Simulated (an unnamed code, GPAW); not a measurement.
**Second-order optical response of ZnF2 (model structure)**

How strongly does ZnF2 (model structure) double the frequency of light? The cell was made here by substitution or stacking, whether or not such a phase is known. The cell is first relaxed with the unnamed code.

Calculated with GPAW 26.7.0; DFT, PBE, plane-wave PAW (GPAW data sets), scalar-relativistic, independent-particle second-harmonic generation.

Report form: the programs' logs are mostly left out.

**1. The starting structure**

The cell holds 3 atoms: 1 Zn and 2 F. Its edges and angles: a = 2.781 Å, b = 2.781 Å, c = 27.809 Å, α = 90.0°, β = 90.0°, γ = 90.0°. All Cl replaced by F in a single layer of ZnCl2. Vacuum lies along c. The height across the vacuum is the one that the program set for its solve, not the one typed.

**2. Relaxation**

The structure was built or cut out here, so it is relaxed before any spectrum is computed.

This step: DFT, PBE, plane-wave PAW, default files, scalar-relativistic, relaxation (unnamed code).

File input.yaml:

```yaml
crystal:
  lattice:
    - [2.78067485, 0.0, 0.0]
    - [0.0, 2.78067485, 0.0]
    - [0.0, 0.0, 18.6675]
  atoms:
    - { symbol: Zn, position: [0.0, 0.0, 0.5] }
    - { symbol: F, position: [0.5, 0.0, 0.55369536] }
    - { symbol: F, position: [0.0, 0.5, 0.44630464] }
  periodic: [true, true, false]
kpoints:
  mp_grid: { grid: [8, 8, 1] }
scf:
  occupations: { method: fermi_dirac, width: 0.05 }
hamiltonian:
  xc: pbe
output:
  forces: true
  stress: true
relax:
  f_tol: 0.02
  max_steps: 50
  cell: {}
```

Launch:

```
$ dft run input.yaml --threads 1 --pin off --max-ram 4096MiB --backend cpu --events-out ev --progress --plain --runs-dir out
```

The job ended after 83 s (1 thread of Arm Neoverse V1, shared host; peak memory 0.43 GiB).

With the open boundary the program solves in a cell lengthened to 27.8 Å along the normal; volumes below are of that cell.

Step by step:

| step | energy less that of the first step (eV) | largest force component (eV/Å) | volume (Å³) |
| --- | --- | --- | --- |
| 1 | 0.0000 | 5.2939 | 215.03 |
| 2 | -1.2569 | 2.5286 | 236.50 |
| 3 | -1.7670 | 0.7668 | 259.00 |
| 4 | -1.8178 | 0.2054 | 268.08 |
| 5 | -1.8216 | 0.0745 | 267.87 |
| 6 | -1.8237 | 0.0034 | 266.30 |
| 7* | -1.9968 | 0.0365 | 266.30 |
| 8 | -2.0763 | 0.0454 | 283.82 |
| 9 | -2.0896 | 0.0755 | 308.42 |
| 10 | -2.0944 | 0.0178 | 305.87 |
| 11* | -2.1604 | 0.0014 | 305.87 |
| 12 | -2.1652 | 0.0001 | 315.08 |
| 13 | -2.1627 | 0.0036 | 320.70 |
| 14* | -2.1745 | 0.0006 | 320.70 |
| 15 | -2.1736 | 0.0009 | 322.59 |
| 16* | -2.1747 | 0.0006 | 322.59 |

Relaxation steps marked * repeat the geometry before them on a plane-wave basis chosen anew for their cell, so energy and pressure can jump there.

Forces are held to the 8 operations that the run works with; a distortion that breaks them can't arise in this run.

| cell as run | before | after | change |
| --- | --- | --- | --- |
| a (Å) | 2.781 | 3.406 | +22.5 % |
| b (Å) | 2.781 | 3.406 | +22.5 % |

The atoms that moved most (Å, along periodic axes as changes of fractional coordinates times the final cell, across vacuum about the mean position):

| atom | dx | dy | dz | length |
| --- | --- | --- | --- | --- |
| F3 | 0.000 | 0.000 | 0.085 | 0.085 |
| F2 | 0.000 | 0.000 | -0.085 | 0.085 |

The relaxed structure:

```xyz
3
Lattice="3.4059 0.0000 0.0000 0.0000 3.4059 0.0000 0.0000 0.0000 27.8094" Properties=species:S:1:pos:R:3
Zn    0.0000    0.0000    9.3337
F     1.7029    0.0000   10.2514
F     0.0000    1.7029    8.4161
```

The relaxation ends with a largest force component of 6.1e-4 eV/Å.

**3. Ground state**

The self-consistent density comes first; it also tells whether there is a gap, which decides the occupations and the need for a Drude term.

This step: DFT, PBE, plane-wave PAW (GPAW data sets), scalar-relativistic, ground state (GPAW 26.7.0).

The cell differs from the one that the last finished run ended in (c 27.809 → 18.668 Å).

File gs.py:

```python
from ase import Atoms
from ase.dft.bandgap import bandgap
from gpaw import GPAW, PW, FermiDirac

atoms = Atoms(['Zn', 'F', 'F'],
              cell=[[3.405888391000, 0.000000000000, 0.000000000000],
                    [0.000000000000, 3.405888391000, 0.000000000000],
                    [0.000000000000, 0.000000000000, 18.667500000000]],
              scaled_positions=[[1.000000000000, 0.000000000000, 0.500000000000],
                                [0.500000000000, 1.000000000000, 0.549157149200],
                                [1.000000000000, 0.500000000000, 0.450842850800]],
              pbc=[True, True, False])
atoms.calc = GPAW(mode=PW(500), xc='PBE', kpts={'size': (7, 7, 1), 'gamma': True},
                  occupations=FermiDirac(0.05), maxiter=150, txt='gs.txt')
print('energy (eV)', atoms.get_potential_energy())
print('Fermi level (eV)', atoms.calc.get_fermi_level())
print('valence electrons', atoms.calc.get_number_of_electrons())
print('gap (eV)', bandgap(atoms.calc, output=None)[0])
print('direct gap (eV)', bandgap(atoms.calc, direct=True, output=None)[0])
atoms.calc.write('gs.gpw')
```

Launch:

```
$ OMP_NUM_THREADS=1 python gs.py
```

Read-outs, printed or worked out from the files:

```
energy                 : -11.03 eV
Fermi energy           : -5.099 eV
gap on the k-mesh      : 4.418 eV
direct gap on the mesh : 4.527 eV
electrons              : 26
```

There is a gap, 4.42 eV on this mesh (points off the mesh can give less).

**4. Momentum matrix elements**

Second-order sums need momentum matrix elements between all pairs of bands on a mesh that isn't folded by the point group.

This step: DFT, PBE, plane-wave PAW (GPAW data sets), scalar-relativistic, bands at fixed density, momentum matrix elements (GPAW 26.7.0).

File nlo.py:

```python
from ase.dft.bandgap import bandgap
from gpaw import GPAW, FermiDirac
from gpaw.nlopt.matrixel import make_nlodata

calc = GPAW('gs.gpw').fixed_density(kpts={'size': (14, 14, 1), 'gamma': True}, nbands=35, convergence={'bands': 29},
                                    occupations=FermiDirac(0.001), symmetry={'point_group': False, 'time_reversal': True}, txt='nlo.txt')
print('gap (eV)', bandgap(calc, output=None)[0])
print('direct gap (eV)', bandgap(calc, direct=True, output=None)[0])
print('top band over the Fermi level (eV)', min(calc.get_eigenvalues(kpt=k)[28] for k in range(len(calc.get_ibz_k_points()))) - calc.get_fermi_level())
calc.write('nlo.gpw', mode='all')
make_nlodata('nlo.gpw', ni=1, nf=29).write('mml.npz')
```

Launch:

```
$ OMP_NUM_THREADS=1 python nlo.py
```

**5. Second-harmonic generation**

The second-order response, which needs sums over three bands.

This step: DFT, PBE, plane-wave PAW (GPAW data sets), scalar-relativistic, independent-particle second-harmonic generation (GPAW 26.7.0).

File shg.py:

```python
import numpy as np
from gpaw.mpi import world
from gpaw.nlopt.basic import NLOData
from gpaw.nlopt.shg import get_shg

nlodata = NLOData.load('mml.npz', comm=world)
w = np.linspace(0.05, 6, 121)
for pol in ['xxz', 'zxx']:
    x = get_shg(nlodata, freqs=w, eta=0.05, pol=pol, eshift=0, gauge='lg', out_name=f'shg_{pol}.npy')
    np.savetxt(f'shg_{pol}.txt', np.c_[w, x[1].real * 1e12, x[1].imag * 1e12], fmt='%.5g', header='eV, Re and Im chi(2) in pm/V')
```

Launch:

```
$ OMP_NUM_THREADS=1 python shg.py
```

Read-outs, printed or worked out from the files:

* largest chi(2) component at low energy: 0.6621 nm pm/V
* largest chi(2) at a resonance: 22.29 nm pm/V

Sum at mesh points, not converged in k. Table of |χ(2)(−2ω;ω,ω)| by pump photon energy; values in nm pm/V:

| pump photon energy (eV) | xxz | zxx |
| --- | --- | --- |
| 0.2 | 0.665 | 0.150 |
| 0.4 | 0.675 | 0.154 |
| 0.6 | 0.691 | 0.163 |
| 0.8 | 0.716 | 0.176 |
| 1.0 | 0.751 | 0.194 |
| 1.2 | 0.800 | 0.220 |
| 1.4 | 0.868 | 0.255 |
| 1.6 | 0.966 | 0.305 |
| 1.8 | 1.12 | 0.381 |
| 2.0 | 1.39 | 0.499 |
| 2.2 | 2.09 | 0.805 |
| 2.4 | 3.10 | 1.95 |
| 2.6 | 1.77 | 2.25 |
| 2.8 | 0.803 | 3.03 |
| 3.0 | 1.35 | 1.87 |
| 3.2 | 1.80 | 0.466 |
| 3.4 | 1.75 | 1.17 |
| 3.6 | 2.52 | 2.09 |
| 3.8 | 7.28 | 1.88 |
| 4.0 | 7.08 | 5.09 |
| 4.2 | 9.72 | 6.52 |
| 4.4 | 21.6 | 6.45 |
| 4.6 | 11.1 | 5.52 |
| 4.8 | 9.37 | 4.72 |
| 5.0 | 1.68 | 1.59 |
| 5.2 | 4.48 | 4.61 |
| 5.4 | 1.46 | 1.84 |
| 5.6 | 2.47 | 3.75 |
| 5.8 | 2.46 | 3.23 |
| 6.0 | 1.55 | 4.20 |

**6. Results**

```yaml
largest_chi_2_component_at_low_energy_second_harmonic_generation_xxz: 0.662 nm pm/V
```

The largest component at low energy is 0.662 nm pm/V; the highest resonance of the components run reaches 22 nm pm/V on the program's fine grid, a height that hangs on mesh and broadening. Heights and fine structure depend on the k-mesh and the broadening typed. These are independent-particle sums without local fields or excitons, and a gap that is too small makes χ(2) too large. The scripts print values over the cell's volume; the tables give them times the cell height, 1.87 nm. Far below the gap xxz and zxx should agree (Kleinman symmetry); they don't here, so these values are doubtful. Besides steps told in other documents, this task had 1 run with a known fault of program or setting; those not told in a step above aren't shown.

[Machine, clock and banner lines and Python warnings are left out of the logs.]

[Logs are printed without paths, hosts, clocks, repeated set-up lines and the standing remarks that a program may print on its own settings, such as how far it seeks lower states.]

[Hosts, paths, dates, database ids (printed as entryN), source tags and the programs' standing remarks are cut or masked in the printed files.]
